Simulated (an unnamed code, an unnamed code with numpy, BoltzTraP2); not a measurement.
# Band extrema and thermoelectric coefficients of SnO2 (Cassiterite), part 2 of 2

Aim: where do the bands of SnO2 (Cassiterite) have their extrema, how heavy are electrons and holes, and what Seebeck coefficient follows?

unnamed code; DFT LDA, scalar-relativistic, plane waves, PAW.

So far, gap on the ground-state mesh (eV): step 2 (a first look on a coarse mesh) 1.13; step 3 (relaxing the atoms, k-mesh 6×6×8, smearing width 0.02 eV) 1.11; step 5 (k-mesh 6×6×8, smearing width 0.01 eV, other band count) 1.11.

**6. Transport from the interpolated bands**

The bands are interpolated by star functions and summed on a fine mesh. With rigid bands and one relaxation time τ, the Seebeck coefficient is free of τ and the conductivities scale with it.

This step: DFT LDA, scalar-relativistic, plane waves, PAW (unnamed code with numpy post-processing).

Numbers from this step:

```
hole density-of-states mass at 300 K     : 1.44 m_e, all valleys
electron density-of-states mass at 300 K : 0.193 m_e, all valleys; rough where light
gap used                                 : 1.112 eV
```

Rigid bands, constant relaxation time; rows that the mesh does not resolve are left out; y agrees with x. Transport, by row, the first 40 of 44 rows:

| T (K) | doping (cm^-3, + holes) | mu - E_VBM (eV) | S x (uV/K) | S z (uV/K) | sigma/tau x (1/(Ω m s)) | sigma/tau z (1/(Ω m s)) | kappa_e/tau x (W/(m K s)) | kappa_e/tau z (W/(m K s)) | S² sigma/tau x (W/(m K² s)) | S² sigma/tau z (W/(m K² s)) | R_H, B along z (cm³/C) | Lorenz number (1e-8 V²/K²) | conductivity mass (m_e) | minority/majority carriers | mean S with tau ~ 1/DOS (uV/K) |
| --- | --- | --- | --- | --- | --- | --- | --- | --- | --- | --- | --- | --- | --- | --- | --- |
| 300 | -1.00e21 | 2.344 | -7.6 | -9.9 | 6.80e19 | 8.04e19 | 4.89e14 | 5.76e14 | 3.92e9 | 7.85e9 | -0.00618 | 2.39 | 0.39 | 1.80e-41 | -1.2 |
| 300 | -3.00e20 | 1.768 | -15.9 | -19.5 | 2.56e19 | 3.14e19 | 1.92e14 | 2.32e14 | 6.47e9 | 1.20e10 | -0.021 | 2.48 | 0.307 | 2.90e-31 | -6.8 |
| 300 | -1.00e20 | 1.464 | -30.2 | -30.6 | 1.04e19 | 1.26e19 | 7.54e13 | 8.72e13 | 9.48e9 | 1.18e10 | -0.0626 | 2.38 | 0.254 | 1.10e-25 | -12.9 |
| 300 | -3.00e18 | 1.133 | -195.1 | -196.3 | 4.02e17 | 4.51e17 | 2.33e12 | 2.65e12 | 1.53e10 | 1.74e10 | -2.08 | 1.94 | 0.202 | 1.30e-18 | -147.2 |
| 300 | -1.00e18 | 1.097 | -282.3 | -284 | 1.36e17 | 1.52e17 | 7.62e11 | 8.58e11 | 1.08e10 | 1.22e10 | -6.25 | 1.88 | 0.2 | 1.60e-17 | -228.1 |
| 300 | -1.00e17 | 1.034 | -477 | -479.2 | 1.36e16 | 1.52e16 | 7.54e10 | 8.44e10 | 3.10e9 | 3.50e9 | -62.4 | 1.84 | 0.199 | 1.90e-15 | -420.2 |
| 300 | 1.00e17 | 0.1569 | 736.4 | 738.3 | 2.06e15 | 1.48e15 | 1.13e10 | 8.29e9 | 1.12e9 | 8.06e8 | 62.9 | 1.85 | 1.51 | 1.90e-15 | 681.6 |
| 300 | 1.00e18 | 0.0972 | 538.1 | 540.1 | 2.06e16 | 1.48e16 | 1.13e11 | 8.29e10 | 5.95e9 | 4.31e9 | 6.29 | 1.85 | 1.51 | 1.90e-17 | 483.5 |
| 300 | 3.00e18 | 0.0684 | 443.9 | 445.9 | 6.16e16 | 4.43e16 | 3.41e11 | 2.49e11 | 1.21e10 | 8.81e9 | 2.1 | 1.85 | 1.51 | 2.10e-18 | 389.4 |
| 300 | 1.00e19 | 0.0359 | 341.7 | 343.6 | 2.05e17 | 1.47e17 | 1.14e12 | 8.34e11 | 2.39e10 | 1.74e10 | 0.629 | 1.87 | 1.52 | 1.80e-19 | 287.8 |
| 300 | 3.00e19 | 0.0036 | 251.1 | 253 | 6.07e17 | 4.38e17 | 3.45e12 | 2.53e12 | 3.83e10 | 2.80e10 | 0.21 | 1.9 | 1.53 | 1.70e-20 | 198.8 |
| 300 | 1.00e20 | -0.0404 | 160.5 | 162.4 | 1.96e18 | 1.42e18 | 1.17e13 | 8.64e12 | 5.05e10 | 3.74e10 | 0.0629 | 2.01 | 1.58 | 9.20e-22 | 112.3 |
| 300 | 3.00e20 | -0.1004 | 94.9 | 97.2 | 5.46e18 | 4.00e18 | 3.54e13 | 2.66e13 | 4.92e10 | 3.78e10 | 0.021 | 2.18 | 1.7 | 3.00e-23 | 54 |
| 300 | 1.00e21 | -0.2119 | 48.9 | 55.7 | 1.54e19 | 1.19e19 | 1.07e14 | 8.60e13 | 3.70e10 | 3.70e10 | 0.00629 | 2.33 | 1.97 | 1.20e-25 | 18.7 |
| 600 | -3.00e20 | 1.763 | -33.4 | -33.5 | 2.58e19 | 3.14e19 | 3.72e14 | 4.50e14 | 2.87e10 | 3.52e10 | -0.0209 | 2.4 | 0.306 | 7.10e-16 | -12.9 |
| 600 | -1.00e20 | 1.456 | -60 | -61.6 | 1.03e19 | 1.22e19 | 1.41e14 | 1.68e14 | 3.69e10 | 4.65e10 | -0.0626 | 2.29 | 0.258 | 8.00e-13 | -30.3 |
| 600 | -3.00e19 | 1.266 | -114.3 | -116.7 | 3.48e18 | 4.04e18 | 4.39e13 | 5.14e13 | 4.55e10 | 5.51e10 | -0.209 | 2.11 | 0.23 | 1.10e-10 | -75.3 |
| 600 | -1.00e19 | 1.162 | -187 | -189.5 | 1.23e18 | 1.41e18 | 1.43e13 | 1.67e13 | 4.29e10 | 5.05e10 | -0.628 | 1.96 | 0.219 | 2.40e-9 | -141.6 |
| 600 | -3.00e18 | 1.082 | -281.5 | -284 | 3.77e17 | 4.30e17 | 4.23e12 | 4.90e12 | 2.99e10 | 3.47e10 | -2.09 | 1.88 | 0.214 | 3.70e-8 | -230.8 |
| 600 | -1.00e18 | 1.02 | -373.3 | -375.9 | 1.27e17 | 1.44e17 | 1.40e12 | 1.62e12 | 1.77e10 | 2.04e10 | -6.28 | 1.85 | 0.213 | 3.70e-7 | -320.6 |
| 600 | -1.00e17 | 0.8981 | -570.4 | -573 | 1.27e16 | 1.44e16 | 1.40e11 | 1.62e11 | 4.14e9 | 4.74e9 | -62.8 | 1.85 | 0.212 | 3.90e-5 | -516.8 |
| 600 | 1.00e17 | 0.3731 | 833.8 | 840.8 | 1.81e15 | 1.34e15 | 2.12e10 | 1.80e10 | 1.26e9 | 9.49e8 | 63.8 | 2.02 | 1.7 | 3.90e-5 | 758.6 |
| 600 | 1.00e18 | 0.254 | 636.1 | 643.4 | 1.81e16 | 1.34e16 | 1.96e11 | 1.62e11 | 7.33e9 | 5.56e9 | 6.39 | 1.86 | 1.7 | 3.90e-7 | 574.2 |
| 600 | 3.00e18 | 0.1969 | 541.6 | 548.9 | 5.43e16 | 4.02e16 | 5.88e11 | 4.87e11 | 1.59e10 | 1.21e10 | 2.13 | 1.86 | 1.7 | 4.30e-8 | 479.8 |
| 600 | 1.00e19 | 0.1339 | 438.4 | 445.8 | 1.81e17 | 1.34e17 | 1.96e12 | 1.63e12 | 3.47e10 | 2.66e10 | 0.639 | 1.87 | 1.71 | 3.80e-9 | 376.8 |
| 600 | 3.00e19 | 0.0747 | 345.3 | 352.8 | 5.39e17 | 4.00e17 | 5.88e12 | 4.89e12 | 6.42e10 | 4.98e10 | 0.213 | 1.88 | 1.72 | 4.10e-10 | 284.1 |
| 600 | 1.00e20 | 0.0044 | 246.7 | 254.8 | 1.76e18 | 1.31e18 | 1.96e13 | 1.64e13 | 1.07e11 | 8.53e10 | 0.064 | 1.92 | 1.75 | 3.10e-11 | 186.8 |
| 600 | 3.00e20 | -0.0736 | 164.9 | 175 | 5.01e18 | 3.80e18 | 5.82e13 | 4.98e13 | 1.36e11 | 1.16e11 | 0.0213 | 2 | 1.84 | 2.30e-12 | 108 |
| 600 | 1.00e21 | -0.1953 | 93.5 | 109.6 | 1.44e19 | 1.17e19 | 1.82e14 | 1.65e14 | 1.26e11 | 1.41e11 | 0.00641 | 2.17 | 2.08 | 6.60e-14 | 42.4 |
| 900 | -3.00e20 | 1.755 | -50 | -49.8 | 2.56e19 | 3.11e19 | 5.41e14 | 6.51e14 | 6.38e10 | 7.71e10 | -0.0209 | 2.34 | 0.308 | 1.40e-10 | -20.4 |
| 900 | -1.00e20 | 1.443 | -88 | -90.1 | 1.01e19 | 1.20e19 | 1.99e14 | 2.37e14 | 7.80e10 | 9.76e10 | -0.0629 | 2.19 | 0.263 | 2.30e-8 | -48.4 |
| 900 | -3.00e19 | 1.24 | -156.7 | -159.5 | 3.36e18 | 3.92e18 | 6.05e13 | 7.14e13 | 8.24e10 | 9.99e10 | -0.21 | 2.01 | 0.238 | 1.10e-6 | -109.3 |
| 900 | -1.00e19 | 1.117 | -237.6 | -240.7 | 1.17e18 | 1.35e18 | 2.00e13 | 2.35e13 | 6.59e10 | 7.83e10 | -0.631 | 1.91 | 0.229 | 1.60e-5 | -186.4 |
| 900 | -3.00e18 | 1.01 | -335.9 | -339.1 | 3.56e17 | 4.11e17 | 5.97e12 | 7.01e12 | 4.02e10 | 4.73e10 | -2.1 | 1.87 | 0.226 | 2.10e-4 | -282.4 |
| 900 | -1.00e18 | 0.9205 | -428.5 | -431.7 | 1.20e17 | 1.38e17 | 2.06e12 | 2.39e12 | 2.20e10 | 2.57e10 | -6.3 | 1.92 | 0.225 | 0.002 | -374.4 |
| 900 | -1.00e17 | 0.7523 | -581.3 | -594.2 | 1.43e16 | 1.64e16 | 9.01e11 | 8.12e11 | 4.84e9 | 5.78e9 | -51.6 | 6.46 | - | 0.15 | -557 |
| 900 | 1.00e17 | 0.6037 | 6.8 | -145.1 | 3.93e15 | 3.84e15 | 2.49e12 | 2.36e12 | 183000 | 80800000 | -88.9 | 69.8 | - | 0.15 | -669.7 |
| 900 | 1.00e18 | 0.4372 | 672.1 | 676.8 | 1.61e16 | 1.27e16 | 8.55e11 | 9.40e11 | 7.28e9 | 5.81e9 | 5.66 | 6.56 | 1.89 | 0.002 | 204.5 |
| 900 | 3.00e18 | 0.352 | 599.9 | 615.1 | 4.76e16 | 3.72e16 | 9.75e11 | 9.64e11 | 1.71e10 | 1.41e10 | 2.16 | 2.45 | 1.92 | 2.20e-4 | 472.2 |
| 900 | 1.00e19 | 0.2581 | 499 | 515.5 | 1.58e17 | 1.24e17 | 2.64e12 | 2.49e12 | 3.94e10 | 3.29e10 | 0.657 | 1.96 | 1.92 | 2.00e-5 | 425.3 |

Mean of the diagonal. Seebeck coefficient against p-type doping:

```
p-type doping (cm^-3)  300 K (μV/K)  600 K (μV/K)  900 K (μV/K)
               1.0e17           737           836         -43.8
               1.0e18           539           638           674
               3.0e18           445           544           605
               1.0e19           342           441           504
               3.0e19           252           348           411
               1.0e20           161           249           310
               3.0e20          95.7           168           224
               1.0e21          51.2          98.9           144
```

The density of states has structure finer than the step of the table below, so its rows give means over 0.1 eV, whole bins alone (the curve runs from -1.5 to 2.6 eV). Peaks (eV: height): -1.26: 10.4, -1.10: 8.91, -0.78: 12.6.

The density of states by energy, zero at the valence-band maximum; means over each step:

```
energy (eV)  density of states (states/eV/cell)
       -1.4                                5.99
       -1.3                                9.20
       -1.2                                8.13
       -1.1                                8.32
       -1.0                                6.68
       -0.9                                10.4
       -0.8                                11.6
       -0.7                                5.12
       -0.6                                2.76
       -0.5                                2.10
       -0.4                                1.35
       -0.3                               0.866
       -0.2                               0.561
       -0.1                               0.310
        0.0                              0.0626
        0.1                                   0
        0.2                                   0
        0.3                                   0
        0.4                                   0
        0.5                                   0
        0.6                                   0
        0.7                                   0
        0.8                                   0
        0.9                                   0
        1.0                                   0
        1.1                             0.00200
        1.2                              0.0130
        1.3                              0.0217
        1.4                              0.0293
        1.5                              0.0373
        1.6                              0.0463
        1.7                              0.0536
        1.8                              0.0647
        1.9                              0.0702
        2.0                              0.0810
        2.1                              0.0895
        2.2                               0.104
        2.3                               0.110
        2.4                               0.120
        2.5                               0.135
```

The hot, lightly doped rows show conduction by both carriers. Its onset is set by the gap, which a semilocal level does not get right.

Settings: bands on 10×10×16 points, 1241 star functions (5 a point), sums on 60×60×90; no shift of the gap.

The thermal density-of-states mass of electrons, 0.19 mₑ, agrees with 0.20 mₑ from the curvature and the valley count.

**7. BoltzTraP2**

A public code on the same bands checks the own sums.

This step: DFT LDA, scalar-relativistic, plane waves, PAW; rigid bands, constant relaxation time (BoltzTraP2 26.3.1).

Command:

```sh
$ btp2 -vv -n 4 interpolate -m 3 -e -0.1 -E 0.1 boltztrap.boltztrap
$ btp2 -vv -n 4 integrate interpolation.bt2 200:900:200
```

Elapsed: 4.7 s, on 4 threads of Arm Neoverse V2, shared host; peak memory 0.5 GiB; 4.5 s of CPU time.

Resolved: 1.6 or more steps of the interpolation mesh to the thermal or Fermi wavevector, and some 400 points in the thermal shell; interpolated between the rows of .condtens and .halltens to the stated doping; y agrees with x. Transport, by row, the first 40 of 48 rows:

| T (K) | doping (cm^-3, + holes) | mu - E_VBM (eV) | S x (uV/K) | S z (uV/K) | sigma/tau x (1/(Ω m s)) | sigma/tau z (1/(Ω m s)) | kappa_e/tau x (W/(m K s)) | kappa_e/tau z (W/(m K s)) | R_H xyz, B along z (cm³/C) | resolved by the mesh |
| --- | --- | --- | --- | --- | --- | --- | --- | --- | --- | --- |
| 200 | -1.00e21 | 2.337 | -0.3 | 11.9 | 8.60e19 | 8.42e19 | 2.97e14 | 3.26e14 | -0.00481 | no |
| 200 | -3.00e20 | 1.772 | -29.9 | 18.1 | 2.89e19 | 4.25e19 | 9.92e13 | 1.59e14 | -0.0182 | no |
| 200 | -1.00e20 | 1.454 | 15 | 6 | 1.23e19 | 2.00e19 | 3.33e13 | 5.52e13 | -0.053 | no |
| 200 | -3.00e19 | 1.274 | -23.9 | 4.2 | 2.85e18 | 4.29e18 | 1.71e13 | 1.74e13 | -0.266 | no |
| 200 | -1.00e19 | 1.196 | -88.6 | -90.7 | 1.28e18 | 1.63e18 | 7.52e12 | 8.12e12 | -0.631 | no |
| 200 | -1.00e18 | 1.11 | -330.9 | -424.9 | 8.91e16 | 4.72e16 | 1.43e11 | 8.97e10 | -9.6 | no |
| 200 | 1.00e18 | 0.0543 | 473.6 | 488.3 | 2.09e16 | 1.45e16 | 8.50e10 | 5.61e10 | 6.49 | no |
| 200 | 1.00e19 | 0.0121 | 281.3 | 293.5 | 2.04e17 | 1.45e17 | 8.61e11 | 5.71e11 | 0.657 | no |
| 200 | 3.00e19 | -0.0123 | 200.2 | 206.2 | 5.97e17 | 4.41e17 | 2.56e12 | 1.75e12 | 0.221 | no |
| 200 | 1.00e20 | -0.0499 | 120.9 | 119.7 | 1.99e18 | 1.50e18 | 8.49e12 | 6.08e12 | 0.0637 | no |
| 200 | 3.00e20 | -0.1058 | 65.4 | 70.2 | 5.70e18 | 4.08e18 | 2.54e13 | 1.90e13 | 0.0204 | no |
| 200 | 1.00e21 | -0.2142 | 38.2 | 28 | 1.52e19 | 1.24e19 | 7.60e13 | 5.46e13 | 0.00649 | no |
| 400 | -1.00e21 | 2.339 | 4.6 | -3.6 | 7.25e19 | 7.59e19 | 5.93e14 | 7.19e14 | -0.00576 | no |
| 400 | -3.00e20 | 1.768 | -34.1 | -17.4 | 2.49e19 | 3.71e19 | 2.34e14 | 2.82e14 | -0.0213 | no |
| 400 | -1.00e20 | 1.457 | -8.6 | -13.1 | 9.96e18 | 1.51e19 | 9.56e13 | 9.00e13 | -0.0656 | no |
| 400 | -3.00e19 | 1.274 | -75.3 | -51.6 | 3.22e18 | 3.87e18 | 3.41e13 | 3.98e13 | -0.232 | no |
| 400 | -1.00e19 | 1.182 | -132.9 | -147.4 | 1.33e18 | 1.58e18 | 1.01e13 | 9.30e12 | -0.597 | no |
| 400 | -1.00e18 | 1.072 | -332.5 | -376 | 1.29e17 | 1.20e17 | 7.59e11 | 5.92e11 | -6.4 | no |
| 400 | 1.00e18 | 0.1457 | 579.6 | 582.4 | 1.94e16 | 1.42e16 | 1.47e11 | 1.08e11 | 6.42 | yes |
| 400 | 1.00e19 | 0.0648 | 382.9 | 385.2 | 1.93e17 | 1.42e17 | 1.47e12 | 1.09e12 | 0.642 | yes |
| 400 | 3.00e19 | 0.0236 | 291.6 | 293 | 5.76e17 | 4.26e17 | 4.39e12 | 3.29e12 | 0.213 | yes |
| 400 | 1.00e20 | -0.029 | 197.4 | 197.7 | 1.89e18 | 1.40e18 | 1.46e13 | 1.12e13 | 0.0633 | yes |
| 400 | 3.00e20 | -0.094 | 122.3 | 125.3 | 5.38e18 | 3.98e18 | 4.35e13 | 3.45e13 | 0.0208 | no |
| 400 | 1.00e21 | -0.2074 | 63.6 | 73.2 | 1.51e19 | 1.19e19 | 1.35e14 | 1.13e14 | 0.00634 | yes |
| 600 | -1.00e21 | 2.338 | -5.1 | -18.5 | 6.88e19 | 7.54e19 | 9.50e14 | 1.18e15 | -0.0061 | no |
| 600 | -3.00e20 | 1.764 | -38.6 | -31 | 2.48e19 | 3.42e19 | 3.83e14 | 4.09e14 | -0.0216 | no |
| 600 | -1.00e20 | 1.454 | -51 | -43.8 | 9.92e18 | 1.32e19 | 1.50e14 | 1.54e14 | -0.0651 | no |
| 600 | -3.00e19 | 1.264 | -115.6 | -111.3 | 3.36e18 | 3.90e18 | 4.56e13 | 5.79e13 | -0.218 | no |
| 600 | -1.00e19 | 1.161 | -181.1 | -187.2 | 1.24e18 | 1.45e18 | 1.46e13 | 1.55e13 | -0.624 | no |
| 600 | -1.00e18 | 1.018 | -373.5 | -394 | 1.27e17 | 1.35e17 | 1.31e12 | 1.24e12 | -6.27 | no |
| 600 | 1.00e18 | 0.2538 | 637.6 | 643.5 | 1.80e16 | 1.35e16 | 1.94e11 | 1.61e11 | 6.42 | yes |
| 600 | 1.00e19 | 0.1336 | 439.9 | 445.9 | 1.80e17 | 1.35e17 | 1.95e12 | 1.62e12 | 0.641 | yes |
| 600 | 3.00e19 | 0.0744 | 346.8 | 352.9 | 5.37e17 | 4.03e17 | 5.83e12 | 4.88e12 | 0.214 | yes |
| 600 | 1.00e20 | 0.004 | 248.1 | 254.6 | 1.76e18 | 1.32e18 | 1.94e13 | 1.64e13 | 0.0639 | yes |
| 600 | 3.00e20 | -0.0739 | 165.4 | 174.6 | 5.04e18 | 3.82e18 | 5.76e13 | 4.99e13 | 0.0212 | yes |
| 600 | 1.00e21 | -0.1951 | 93 | 109.2 | 1.44e19 | 1.17e19 | 1.82e14 | 1.65e14 | 0.00642 | yes |
| 800 | -1.00e21 | 2.336 | -16.1 | -26 | 6.76e19 | 7.65e19 | 1.28e15 | 1.58e15 | -0.0062 | no |
| 800 | -3.00e20 | 1.759 | -46.8 | -42.4 | 2.51e19 | 3.26e19 | 5.01e14 | 5.51e14 | -0.0213 | no |
| 800 | -1.00e20 | 1.448 | -77.3 | -71.4 | 9.98e18 | 1.24e19 | 1.86e14 | 2.11e14 | -0.0639 | no |
| 800 | -3.00e19 | 1.249 | -144.3 | -146.3 | 3.35e18 | 3.92e18 | 5.56e13 | 6.77e13 | -0.214 | no |

Where its mesh resolves the carriers it lies within 2 µV/K of the own sums, in the mean over directions.

**8. Transport again, with the gap or the interpolation changed**

A gap that is too small overstates the minority carriers when hot, so the conduction bands are shifted up rigidly.

This step: DFT LDA, scalar-relativistic, plane waves, PAW (unnamed code with numpy post-processing).

This step gave:

```yaml
gap_used: 3.56 eV
```

Mean of the diagonal. Seebeck coefficient against n-type doping:

```
n-type doping (cm^-3)  300 K (μV/K)  600 K (μV/K)  900 K (μV/K)
               1.0e17          -478          -571          -628
               1.0e18          -283          -374          -430
               3.0e18          -196          -282          -337
               1.0e19             -          -188          -239
               3.0e19             -          -115          -158
               1.0e20         -30.4         -60.5         -88.7
               3.0e20         -17.1         -33.4         -49.9
               1.0e21          -8.4             -             -
```

Mean of the diagonal. Seebeck coefficient against p-type doping:

```
p-type doping (cm^-3)  300 K (μV/K)  600 K (μV/K)  900 K (μV/K)
               1.0e17           737           837           901
               1.0e18           539           638           703
               3.0e18           445           544           608
               1.0e19           342           441           505
               3.0e19           252           348           411
               1.0e20           161           249           310
               3.0e20          95.7           168           224
               1.0e21          51.2          98.9           144
```

Settings: bands on 10×10×16 points, 1241 star functions (5 a point), sums on 60×60×90; conduction bands shifted by 2.45 eV, to a gap of 3.56 eV (a typed value near the measured gaps).

For p-type 1e18 cm⁻³ at 900 K the Seebeck coefficient goes from 674 to 703 µV/K.

**9. Outcome**

| Item | Value |
| --- | --- |
| gap | 1.112 eV, direct |
| valence-band maximum | Γ |
| conduction-band minimum | Γ |
| electron masses (mₑ) | 0.179, 0.203, 0.203 |
| hole masses (mₑ) | 1.24, 1.24, 1.7 |
| Seebeck coefficient at 300 K, p-type 1e19 cm⁻³ (x, y, z) | 342, 342, 344 µV/K |

In words: SnO2 (Cassiterite) has a direct gap of 1.11 eV at this level, from Γ to Γ, with conductivity masses of 0.19 mₑ (from the curvature) for electrons and 1.4 mₑ for holes. The conduction valley is nearly isotropic. At 1e20 cm⁻³ and 300 K the power factor over τ is larger for holes, by a factor of 4.5; equal relaxation times are assumed, which favours heavy bands. At low doping and high temperature, carriers excited across this gap cut the Seebeck coefficient and raise the Lorenz number. BoltzTraP2 and the finer own interpolation differ by 1 µV/K in the median over 6 shared points, 1 at most. Between 1e17 and 1e18 cm⁻³ the Seebeck coefficient of holes falls by 198 µV/K, the (k/e) ln 10 = 198 µV/K a decade of a non-degenerate gas. The Lorenz number goes from 1.85 there (1.86 for one parabolic band at constant τ) to 2.33 at 1e21 cm⁻³, near the degenerate limit of 2.44, in 1e-8 V²/K². Semilocal functionals usually give gaps that are too small, and light masses that are too light along with them. Spin–orbit coupling is left out, which can shift and split bands of the heavier elements. Heavy hole masses rest on level differences of a few meV, which the changing plane-wave count disturbs at this cutoff; they can be off by a quarter.

Computed beside measured:

```
                 quantity  measured              LDA
band gap (least gap) (eV)       3.6  1.11 (-2.49 eV)
```

Measured values from pmc:11656248 (2024).

**Verdict.** The band gap is off by -2.49 eV. Local and semilocal functionals usually give gaps below the measured ones. Spin-orbit coupling, left out here, can change the gap with such heavy elements. Zero-point and thermal motion shift the measured gap.

[Launcher and loader lines and one remark on files are left out of these logs.]

[Logs are printed without paths, hosts, clocks, repeated set-up lines and the standing remarks that a program may print on its own settings, such as how far it seeks lower states.]

[Hosts, paths, dates, database ids (printed as entryN), source tags and the programs' standing remarks are cut or masked in the printed files.]
